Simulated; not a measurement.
# Li+ PF6- in ethylene carbonate at 350 K (86 atoms) in motion

How do the atoms of Li+ PF6- in ethylene carbonate at 350 K (86 atoms) move, and what local order do they keep?

Method: Kohn-Sham DFT, PBE+D3(BJ), PAW (set soft_2), plane waves.

## 1. The starting structure

The cell holds 86 atoms: 21 O, 21 C, 28 H, 2 P, 12 F and 2 Li. Cell: a = 9.959 Å, b = 9.959 Å, c = 9.959 Å, α = 90.0°, β = 90.0°, γ = 90.0°. 7 ethylene carbonate, 2 Li+, 2 PF6- placed at random, at 1.55 g/cm³; overlaps pushed apart, then 10 ps at 550 K with stiff harmonic cages for PF6 and BF4 with UFF radii; Joung-Cheatham ions (J. Phys. Chem. B 112, 9020 (2008)); MMFF94 bonds, angles, torsions, charges and radii (Halgren, J. Comput. Chem. 17, 490 (1996)) in harmonic and 12-6 forms; charges of ions scaled by 0.8. Snapshot after 30 ps at 350 K and fixed volume.

What the set-up can't give: The network of contacts between molecules at the start is that of the classical potential that made the cell, and needn't be the one that DFT or experiment would give. The density was typed from a rule of thumb and may lie off the real one at this temperature. Only the Γ point is sampled, in a cell whose shortest periodic width is 10 Å.

## 2. Dynamics at 350 K

A Langevin thermostat couples each atom to a heat bath, at the price of damped dynamics. The time step is 0.5 fs, short enough for the stretching of bonds to hydrogen.

Input file input.yaml:

```yaml
crystal:
  lattice:
    - [9.95911, 0.0, 0.0]
    - [0.0, 9.95911, 0.0]
    - [0.0, 0.0, 9.95911]
  atoms:
    - { symbol: O, position: [0.68406, 0.01415, 0.40599] }
    - { symbol: C, position: [0.61378, 0.94462, 0.48089] }
    - { symbol: O, position: [0.64779, 0.83659, 0.56373] }
    - { symbol: C, position: [0.52818, 0.78693, 0.62741] }
    - { symbol: C, position: [0.45064, 0.91652, 0.62171] }
    - { symbol: O, position: [0.4787, 0.96578, 0.49272] }
    - { symbol: H, position: [0.48745, 0.71141, 0.56098] }
    - { symbol: H, position: [0.54148, 0.74668, 0.72215] }
    - { symbol: H, position: [0.34061, 0.89539, 0.63689] }
    - { symbol: H, position: [0.48105, 0.99584, 0.69372] }
    - { symbol: O, position: [0.31987, 0.35484, 0.31683] }
    - { symbol: C, position: [0.31999, 0.32571, 0.19683] }
    - { symbol: O, position: [0.43182, 0.2771, 0.147] }
    - { symbol: C, position: [0.4042, 0.24534, 0.00504] }
    - { symbol: C, position: [0.27963, 0.32384, 0.98635] }
    - { symbol: O, position: [0.21586, 0.31775, 0.11225] }
    - { symbol: H, position: [0.48021, 0.29292, 0.93465] }
    - { symbol: H, position: [0.39617, 0.13594, 0.00215] }
    - { symbol: H, position: [0.30355, 0.42544, 0.97243] }
    - { symbol: H, position: [0.22309, 0.26637, 0.90436] }
    - { symbol: O, position: [0.40022, 0.61294, 0.35265] }
    - { symbol: C, position: [0.47495, 0.64577, 0.26263] }
    - { symbol: O, position: [0.54238, 0.766, 0.26529] }
    - { symbol: C, position: [0.64368, 0.75216, 0.16816] }
    - { symbol: C, position: [0.597, 0.65133, 0.06943] }
    - { symbol: O, position: [0.50888, 0.56968, 0.15458] }
    - { symbol: H, position: [0.65908, 0.84886, 0.11621] }
    - { symbol: H, position: [0.73158, 0.72516, 0.22435] }
    - { symbol: H, position: [0.54375, 0.6931, 0.98343] }
    - { symbol: H, position: [0.68287, 0.58319, 0.03416] }
    - { symbol: O, position: [0.79165, 0.12782, 0.16073] }
    - { symbol: C, position: [0.84129, 0.11551, 0.0503] }
    - { symbol: O, position: [0.90606, 0.21965, 0.99267] }
    - { symbol: C, position: [0.90181, 0.19609, 0.85794] }
    - { symbol: C, position: [0.87246, 0.05276, 0.84287] }
    - { symbol: O, position: [0.80545, 0.02012, 0.95783] }
    - { symbol: H, position: [0.82903, 0.26164, 0.82459] }
    - { symbol: H, position: [0.99719, 0.22745, 0.81734] }
    - { symbol: H, position: [0.81053, 0.02281, 0.75818] }
    - { symbol: H, position: [0.96648, 0.99415, 0.84112] }
    - { symbol: O, position: [0.81713, 0.32512, 0.33631] }
    - { symbol: C, position: [0.87319, 0.4249, 0.3011] }
    - { symbol: O, position: [0.83714, 0.48818, 0.18791] }
    - { symbol: C, position: [0.94644, 0.57891, 0.16269] }
    - { symbol: C, position: [0.0127, 0.60925, 0.29979] }
    - { symbol: O, position: [0.97233, 0.49335, 0.36356] }
    - { symbol: H, position: [0.02591, 0.52152, 0.10643] }
    - { symbol: H, position: [0.92115, 0.67142, 0.11219] }
    - { symbol: H, position: [0.12218, 0.59686, 0.29046] }
    - { symbol: H, position: [0.99073, 0.69794, 0.35898] }
    - { symbol: O, position: [0.17866, 0.33374, 0.55149] }
    - { symbol: C, position: [0.13958, 0.22455, 0.51656] }
    - { symbol: O, position: [0.05951, 0.20024, 0.40543] }
    - { symbol: C, position: [0.00518, 0.07478, 0.42885] }
    - { symbol: C, position: [0.12081, 0.00762, 0.49464] }
    - { symbol: O, position: [0.18176, 0.11023, 0.57913] }
    - { symbol: H, position: [0.92074, 0.0823, 0.49882] }
    - { symbol: H, position: [0.96521, 0.02915, 0.34279] }
    - { symbol: H, position: [0.09078, 0.91705, 0.55587] }
    - { symbol: H, position: [0.18957, 0.96502, 0.41925] }
    - { symbol: O, position: [0.21088, 0.62355, 0.56338] }
    - { symbol: C, position: [0.10018, 0.61334, 0.61676] }
    - { symbol: O, position: [0.06534, 0.50842, 0.6986] }
    - { symbol: C, position: [0.94897, 0.56007, 0.76571] }
    - { symbol: C, position: [0.88438, 0.65941, 0.67652] }
    - { symbol: O, position: [0.99924, 0.7038, 0.60028] }
    - { symbol: H, position: [0.89206, 0.46983, 0.80433] }
    - { symbol: H, position: [9.0e-05, 0.60646, 0.84728] }
    - { symbol: H, position: [0.81252, 0.6275, 0.60182] }
    - { symbol: H, position: [0.83821, 0.74342, 0.73396] }
    - { symbol: P, position: [0.19306, 0.86124, 0.03841] }
    - { symbol: F, position: [0.20706, 0.02332, 0.02787] }
    - { symbol: F, position: [0.35043, 0.85605, 0.05766] }
    - { symbol: F, position: [0.21302, 0.85371, 0.88002] }
    - { symbol: F, position: [0.18098, 0.69694, 0.02572] }
    - { symbol: F, position: [0.03823, 0.87831, 0.04082] }
    - { symbol: F, position: [0.17766, 0.8711, 0.20113] }
    - { symbol: P, position: [0.58665, 0.34422, 0.61321] }
    - { symbol: F, position: [0.56292, 0.27199, 0.46231] }
    - { symbol: F, position: [0.66347, 0.45749, 0.53585] }
    - { symbol: F, position: [0.72202, 0.25064, 0.61158] }
    - { symbol: F, position: [0.62933, 0.39934, 0.76414] }
    - { symbol: F, position: [0.50834, 0.21796, 0.67364] }
    - { symbol: F, position: [0.45714, 0.42992, 0.60738] }
    - { symbol: Li, position: [0.69925, 0.19256, 0.32001] }
    - { symbol: Li, position: [0.3113, 0.46993, 0.47087] }
kpoints:
  mp_grid: { grid: [1, 1, 1] }
hamiltonian:
  xc: pbe
  dispersion: d3bj
scf:
  occupations: { method: fixed }
output:
  forces: true
md:
  timestep: 0.5
  n_steps: 400
  ensemble: nvt_langevin
  temperature: 350
  initial_velocities: maxwell_boltzmann
  seed: 328
```

The run is started by

```console
$ dft run input.yaml --threads 4 --pin off --max-ram 8192MiB --backend cpu --events-out ev --progress --plain --runs-dir out
```

Numbers of over 12 decimals in the logs are rounded to 6 here.

Output:

```text
Warning: md: disabling space-group detection — thermal motion breaks the input geometry's symmetry, so no spatial operation reduces the k-mesh or symmetrises the density; time reversal is kept, so that k and −k are solved as one point where they differ and the mesh holds both, and exact exchange and, on two spinor components, a DFT+U term hold to it where the run has them: [...]
Engine: dft, x86_64-unknown-linux-gnu
Pseudopotentials: kind: paw
Pseudopotential: O, paw, valence charge 6, recommended cutoff 420 eV (normal), O.paw
Pseudopotential: C, paw, valence charge 4, recommended cutoff 420 eV (normal), C.paw
Pseudopotential: H, paw, valence charge 1, recommended cutoff 420 eV (normal), H.paw
Pseudopotential: P, paw, valence charge 5, recommended cutoff 420 eV (normal), P.paw
Pseudopotential: F, paw, valence charge 7, recommended cutoff 420 eV (normal), F.paw
Pseudopotential: Li, paw, valence charge 3, recommended cutoff 420 eV (normal), Li.paw
Functional definition: PBE
  parameter kappa = 0.804
  parameter beta = 0.066725
  exchange = pbe_x(kappa = kappa, mu = beta*pi^2/3)
  correlation = pbe_c(beta = beta)
Crystal: 86 atoms, lattice volume = 987.783 Å³
Basis set: ecut = 420 eV, 19309 PW (Γ), exchange–correlation on 144×144×144 points (8 copies of the dense FFT grid, shifted against one another)
Bands: 255, of which v1, the nominal top of the filled ones, is band 169 counted from 1 (168 counted from 0)
Symmetry: 1 space group operations
k-points: 1
Non-local potential: O, projectors of the file, l = 0: 2, l = 1: 2, l = 2: 1
Non-local potential: C, projectors of the file, l = 0: 2, l = 1: 2, l = 2: 1
Non-local potential: H, projectors of the file, l = 0: 2, l = 1: 1
Non-local potential: P, projectors of the file, l = 0: 2, l = 1: 2, l = 2: 2
Non-local potential: F, projectors of the file, l = 0: 2, l = 1: 2, l = 2: 1
Non-local potential: Li, projectors of the file, l = 0: 3, l = 1: 2, l = 2: 1
PAW form: soft (Blöchl's): semilocal exchange-correlation on the pseudo side does not see the compensation charge
PAW one-centre angular grid: O, 110 points (default); XC on 64 Gauss nodes
PAW one-centre angular grid: C, 110 points (default); XC on 64 Gauss nodes
PAW one-centre angular grid: H, 110 points (default); XC on 64 Gauss nodes
PAW one-centre angular grid: P, 110 points (default); XC on 64 Gauss nodes
PAW one-centre angular grid: F, 110 points (default); XC on 64 Gauss nodes
PAW one-centre angular grid: Li, 110 points (default); XC on 64 Gauss nodes
Initial density: superposition of atomic densities (neutral atoms: chi_scale 0, normalization atom), corrected by the library's trained network
Initial wavefunctions: pseudopotential atomic-orbital guess
Functional: x = pbe(κ = 0.804, μ = 0.219515), c = pbe(β = 0.066725)
SCF iter   1: F=—  HF=-29251.938912 eV  |F-HF|=—  |Δ(HF+E_count)|=         —  Δρ=6.05e-3  dr2=3.83e-1  ethr=1.77e-3  ⟨swp⟩=5.0  Hψ=971  notcnv=0  defer=84
preconditioner: auto → Resta (q_TF=auto, 2.282 Å⁻¹)  ε∞=2.5  [insulator: Δε(μ)=5.277 eV  Ē_g=17.808 eV  n_scr=202 (ndim 8)  ℏωp=21.6 eV  f_vac=0.289  ε∞_Penn≈2.5]
SCF iter   2: F=—  HF=-29251.862939 eV  |F-HF|=—  |Δ(HF+E_count)|=   7.60e-2  Δρ=3.30e-3  dr2=8.49e-2  ethr=1.13e-4  ⟨swp⟩=3.0  Hψ=418  notcnv=0  defer=83
SCF iter   3: F=—  HF=-29251.851528 eV  |F-HF|=—  |Δ(HF+E_count)|=   1.14e-2  Δρ=1.51e-3  dr2=2.84e-2  ethr=2.51e-5  ⟨swp⟩=2.0  Hψ=326  notcnv=0  defer=47
automatic band count: iteration 3 solves 218 bands in place of 255: the levels show a gap, and the empty bands left out lie too high to hold charge; the band table lists the bands solved (type scf.n_extra_bands for more)
SCF iter   4: F=—  HF=-29251.846070 eV  |F-HF|=—  |Δ(HF+E_count)|=   5.46e-3  Δρ=4.82e-4  dr2=2.84e-3  ethr=8.40e-6  ⟨swp⟩=3.0  Hψ=333  notcnv=0  defer=47
SCF iter   5: F=—  HF=-29251.845552 eV  |F-HF|=—  |Δ(HF+E_count)|=   5.17e-4  Δρ=2.50e-4  dr2=5.92e-4  ethr=8.40e-7  ⟨swp⟩=2.0  Hψ=366  notcnv=0  defer=47
SCF iter   6: F=—  HF=-29251.845458 eV  |F-HF|=—  |Δ(HF+E_count)|=   9.46e-5  Δρ=9.27e-5  dr2=7.47e-5  ethr=1.75e-7  ⟨swp⟩=2.0  Hψ=338  notcnv=0  defer=46
SCF iter   7: F=—  HF=-29251.846422 eV  |F-HF|=—  |Δ(HF+E_count)|=   9.64e-4  Δρ=3.49e-5  dr2=9.47e-6  ethr=2.21e-8  ⟨swp⟩=3.0  Hψ=338  notcnv=0  defer=46
SCF iter   8: F=—  HF=-29251.846423 eV  |F-HF|=—  |Δ(HF+E_count)|=   6.22e-7  Δρ=1.59e-5  dr2=2.21e-6  ethr=2.80e-9  ⟨swp⟩=3.0  Hψ=347  notcnv=0  defer=46
SCF iter   9: F=—  HF=-29251.846423 eV  |F-HF|=—  |Δ(HF+E_count)|=   1.22e-7  Δρ=4.06e-6  dr2=1.52e-7  ethr=6.53e-10  ⟨swp⟩=2.0  Hψ=336  notcnv=0  defer=46
SCF iter  10: F=-29251.846423 eV  HF=-29251.846423 eV  |F-HF|=1.97e-8  |Δ(HF+E_count)|=   4.66e-8  Δρ=2.28e-6  dr2=4.33e-8  ethr=2.54e-11  ⟨swp⟩=5.0  Hψ=708  notcnv=0
SCF 1 converged in 10 iterations: F = -29251.846423 eV  dr2 = 4.33e-8
  greatest PAW one-centre occupation: 1.000 electrons in one spin orbital (limit 2), on the Li atom at site 84 (counted from 0), in its partial waves of l = 0
md step     0: t =     0.00 fs  T =   345.9 K  F+E_penalty+E_count = -29251.84642290 eV  E_kin = 3.845485 eV  (10 SCF iters)
[... from here on, the SCF cycles and remarks between the steps are left out ...]
md step     1: t =     0.50 fs  T =   343.0 K  F+E_penalty+E_count = -29251.82589072 eV  E_kin = 3.812552 eV  (8 SCF iters)
md step     2: t =     1.00 fs  T =   341.1 K  F+E_penalty+E_count = -29251.82723735 eV  E_kin = 3.791440 eV  (8 SCF iters)
md step     3: t =     1.50 fs  T =   342.9 K  F+E_penalty+E_count = -29251.84644802 eV  E_kin = 3.811270 eV  (8 SCF iters)
md step     4: t =     2.00 fs  T =   349.0 K  F+E_penalty+E_count = -29251.89556813 eV  E_kin = 3.879949 eV  (8 SCF iters)
md step     5: t =     2.50 fs  T =   354.9 K  F+E_penalty+E_count = -29251.98163861 eV  E_kin = 3.944761 eV  (5 SCF iters)
md step     6: t =     3.00 fs  T =   375.8 K  F+E_penalty+E_count = -29252.10756253 eV  E_kin = 4.177610 eV  (5 SCF iters)
md step     7: t =     3.50 fs  T =   389.2 K  F+E_penalty+E_count = -29252.25420229 eV  E_kin = 4.326772 eV  (5 SCF iters)
md step     8: t =     4.00 fs  T =   410.0 K  F+E_penalty+E_count = -29252.39759047 eV  E_kin = 4.557514 eV  (5 SCF iters)
md step     9: t =     4.50 fs  T =   418.8 K  F+E_penalty+E_count = -29252.52463613 eV  E_kin = 4.655191 eV  (5 SCF iters)
md step    10: t =     5.00 fs  T =   429.7 K  F+E_penalty+E_count = -29252.61556915 eV  E_kin = 4.776507 eV  (8 SCF iters)
md step    11: t =     5.50 fs  T =   438.4 K  F+E_penalty+E_count = -29252.67127752 eV  E_kin = 4.873362 eV  (5 SCF iters)
md step    12: t =     6.00 fs  T =   440.9 K  F+E_penalty+E_count = -29252.71024395 eV  E_kin = 4.901704 eV  (5 SCF iters)
md step    13: t =     6.50 fs  T =   441.6 K  F+E_penalty+E_count = -29252.75531397 eV  E_kin = 4.909538 eV  (5 SCF iters)
md step    14: t =     7.00 fs  T =   448.5 K  F+E_penalty+E_count = -29252.82296506 eV  E_kin = 4.985745 eV  (5 SCF iters)
md step    15: t =     7.50 fs  T =   453.9 K  F+E_penalty+E_count = -29252.90576613 eV  E_kin = 5.045805 eV  (5 SCF iters)
md step    16: t =     8.00 fs  T =   458.3 K  F+E_penalty+E_count = -29252.98533911 eV  E_kin = 5.094577 eV  (5 SCF iters)
md step    17: t =     8.50 fs  T =   462.5 K  F+E_penalty+E_count = -29253.03591994 eV  E_kin = 5.141818 eV  (5 SCF iters)
md step    18: t =     9.00 fs  T =   459.9 K  F+E_penalty+E_count = -29253.05277330 eV  E_kin = 5.112170 eV  (5 SCF iters)
md step    19: t =     9.50 fs  T =   461.3 K  F+E_penalty+E_count = -29253.03945987 eV  E_kin = 5.127626 eV  (5 SCF iters)
md step    20: t =    10.00 fs  T =   458.2 K  F+E_penalty+E_count = -29253.00870397 eV  E_kin = 5.094011 eV  (8 SCF iters)
md step    21: t =    10.50 fs  T =   452.3 K  F+E_penalty+E_count = -29252.98048267 eV  E_kin = 5.027910 eV  (5 SCF iters)
md step    22: t =    11.00 fs  T =   448.4 K  F+E_penalty+E_count = -29252.96170618 eV  E_kin = 4.984981 eV  (5 SCF iters)
md step    23: t =    11.50 fs  T =   453.9 K  F+E_penalty+E_count = -29252.93922139 eV  E_kin = 5.045404 eV  (5 SCF iters)
[...]
md step   393: t =   196.50 fs  T =   370.5 K  F+E_penalty+E_count = -29254.11623556 eV  E_kin = 4.118425 eV  (5 SCF iters)
md step   394: t =   197.00 fs  T =   377.2 K  F+E_penalty+E_count = -29254.09290204 eV  E_kin = 4.193277 eV  (5 SCF iters)
md step   395: t =   197.50 fs  T =   380.1 K  F+E_penalty+E_count = -29254.06646569 eV  E_kin = 4.225830 eV  (5 SCF iters)
md step   396: t =   198.00 fs  T =   376.4 K  F+E_penalty+E_count = -29254.03925704 eV  E_kin = 4.184521 eV  (5 SCF iters)
md step   397: t =   198.50 fs  T =   373.1 K  F+E_penalty+E_count = -29254.02216216 eV  E_kin = 4.147809 eV  (5 SCF iters)
md step   398: t =   199.00 fs  T =   372.6 K  F+E_penalty+E_count = -29254.01043240 eV  E_kin = 4.142161 eV  (5 SCF iters)
md step   399: t =   199.50 fs  T =   367.2 K  F+E_penalty+E_count = -29253.98320281 eV  E_kin = 4.082304 eV  (5 SCF iters)
md step   400: t =   200.00 fs  T =   368.1 K  F+E_penalty+E_count = -29253.92614833 eV  E_kin = 4.092422 eV  (8 SCF iters)
SCF converged after 8 iterations
Free energy (F): -29253.926148 eV
Harris-Foulkes:  -29253.926148 eV  (|F-HF|=3.51e-8)
Internal energy: -29253.926148 eV  (E = F + TS)
E sigma→0 (E₀):  -29253.926148 eV
Fermi energy:    -0.757057 eV
--- Per-component energies (eV) ---
  E_band       = -3064.802640
  E_kinetic    = 8663.805308
  E_local      = -31482.103203  (includes V_loc(G=0)·N_el)
  E_nonlocal   = 2498.444581
  E_hartree    = 11957.148493
  E_xc         = -3896.692495
  E_vxc        = -4906.669473  (∫ρ·V_xc dr)
  E_paw        = -9013.388513  (= ΣΔE_a)
  E_vpaw       = -1752.614624  (= ΣTr[D̂ρ^β])
  E_aug_tail   = 0.038319  (compensation charges beyond the density's cutoff)
  E_ewald      = -7976.520629
  E_disp       = -4.658008  (pairwise vdW)
  E_smearing   = -0.000000  (= −TS)
  E_closure    = -0.000000  (closes the sum)
  Σ components = -29253.926148   (vs F -29253.926148, Δ=0.00e0)
--- Forces (eV/Å), atoms counted from 1 ---
  atom   1  O      1.51415867     1.16698280    -1.59720960
  atom   2  C     -1.86929349    -1.32311100     1.06645692
  atom   3  O     -0.58063422     0.54682319    -0.26921699
  atom   4  C      0.29506905    -0.70553819    -1.56052963
  atom   5  C      1.64357378     0.22216734     0.29944694
  atom   6  O      1.46283319     0.12216543     0.03081215
  atom   7  H     -0.32454790     0.93648836     0.38591915
  atom   8  H     -0.00820583     0.09774052     1.10779119
  atom   9  H     -1.87347101    -1.16945911    -0.04084703
  atom  10  H     -0.31949396    -0.03593753     0.38178168
  atom  11  O      0.02901151    -0.50786800    -1.07633689
  atom  12  C     -0.37056487     0.84499318     0.11791297
  atom  13  O     -0.00920937     0.14172939     1.52601133
  atom  14  C      0.44567888    -1.18752194    -1.26907068
[...]
atom  85  Li     0.69487045     0.08286428     0.17202814
  atom  86  Li    -0.03319082     0.11041815    -0.06011618
  max |Σ_I F_I| component: 7.79e-5 eV/Å
--- MD trajectory: 400 steps, t = 0.0 → 200.0 fs ---
  final state: T = 368.1 K   F+E_penalty+E_count = -29253.92614833 eV   E_kin = 4.092422 eV
```

Run time: 19 min. Hardware: 4 threads of Intel Xeon Platinum 8488C (Sapphire Rapids), shared host; peak memory 1.1 GiB.

The column dr2 measures how far the density is from self-consistency, as an energy; F and HF (Harris–Foulkes) agree once it is small.

The program notes that it switched symmetry off.

Rows from the run:

| time (fs) | T (K) | potential (meV/atom) |
| --- | --- | --- |
| 0.0 | 346 | 0.0 |
| 13.5 | 422 | -11.0 |
| 26.5 | 366 | -4.7 |
| 40.0 | 419 | -16.4 |
| 53.5 | 367 | -15.7 |
| 66.5 | 356 | -13.2 |
| 80.0 | 387 | -18.3 |
| 93.5 | 334 | -16.0 |
| 106.5 | 399 | -19.4 |
| 120.0 | 328 | -11.9 |
| 133.5 | 379 | -16.2 |
| 146.5 | 399 | -20.9 |
| 160.0 | 372 | -24.7 |
| 173.5 | 353 | -22.7 |
| 186.5 | 334 | -21.0 |
| 200.0 | 368 | -24.2 |

Mean square displacement from the first frame to the last: O 0.33 Å², C 0.25 Å², H 0.60 Å², P 0.077 Å², F 0.30 Å², Li 0.84 Å².

The mean square displacement by time lag:

| time lag (fs) | C (Å²) | F (Å²) | H (Å²) | Li (Å²) | O (Å²) | P (Å²) |
| --- | --- | --- | --- | --- | --- | --- |
| 0.5 | 1.9e-5 | 1.7e-5 | 2.2e-4 | 2.5e-5 | 1.5e-5 | 8.3e-6 |
| 8.5 | 0.00441 | 0.00464 | 0.0342 | 0.00679 | 0.00390 | 0.00205 |
| 12.5 | 0.00794 | 0.00948 | 0.0516 | 0.0142 | 0.00762 | 0.00388 |
| 21.0 | 0.0148 | 0.0225 | 0.0611 | 0.0360 | 0.0170 | 0.00770 |
| 29.5 | 0.0211 | 0.0354 | 0.0812 | 0.0622 | 0.0272 | 0.0104 |
| 37.5 | 0.0283 | 0.0456 | 0.117 | 0.0858 | 0.0381 | 0.0125 |
| 41.5 | 0.0327 | 0.0500 | 0.128 | 0.0958 | 0.0443 | 0.0139 |
| 50.0 | 0.0439 | 0.0595 | 0.158 | 0.112 | 0.0592 | 0.0180 |
| 58.5 | 0.0573 | 0.0703 | 0.207 | 0.121 | 0.0753 | 0.0235 |
| 62.5 | 0.0642 | 0.0759 | 0.229 | 0.124 | 0.0832 | 0.0261 |
| 70.5 | 0.0779 | 0.0880 | 0.262 | 0.130 | 0.0994 | 0.0310 |
| 79.0 | 0.0915 | 0.102 | 0.299 | 0.135 | 0.118 | 0.0361 |
| 87.5 | 0.104 | 0.118 | 0.338 | 0.144 | 0.137 | 0.0422 |
| 91.5 | 0.110 | 0.125 | 0.354 | 0.151 | 0.145 | 0.0455 |
| 100.0 | 0.123 | 0.143 | 0.384 | 0.172 | 0.164 | 0.0530 |

The drift taken off is the plain mean over atoms, not the centre of mass, so with hydrogen in the cell the heavy atoms' values at short lags are too large.

Over the second half of 200 fs the temperature averages 370 K with swings of 26 K r.m.s. From first frame to last Li has the largest mean square displacement, 0.84 Å² at the end; the farthest move is 1.22 Å. The run spans 0.20 ps, too short for its means to be equilibrium values.

(Part 1 of 3 ends here.)

[Logs are printed without paths, hosts, clocks, repeated set-up lines and the standing remarks that a program may print on its own settings, such as how far it seeks lower states.]

[Hosts, paths, dates, database ids (printed as entryN), source tags and the programs' standing remarks are cut or masked in the printed files.]

[The MMFF94 radii named for the starting cell were scaled by 0.96; in molecules described by MMFF94, hydrogen bound to N, O or S took a small fixed 12-6 site in their place.]
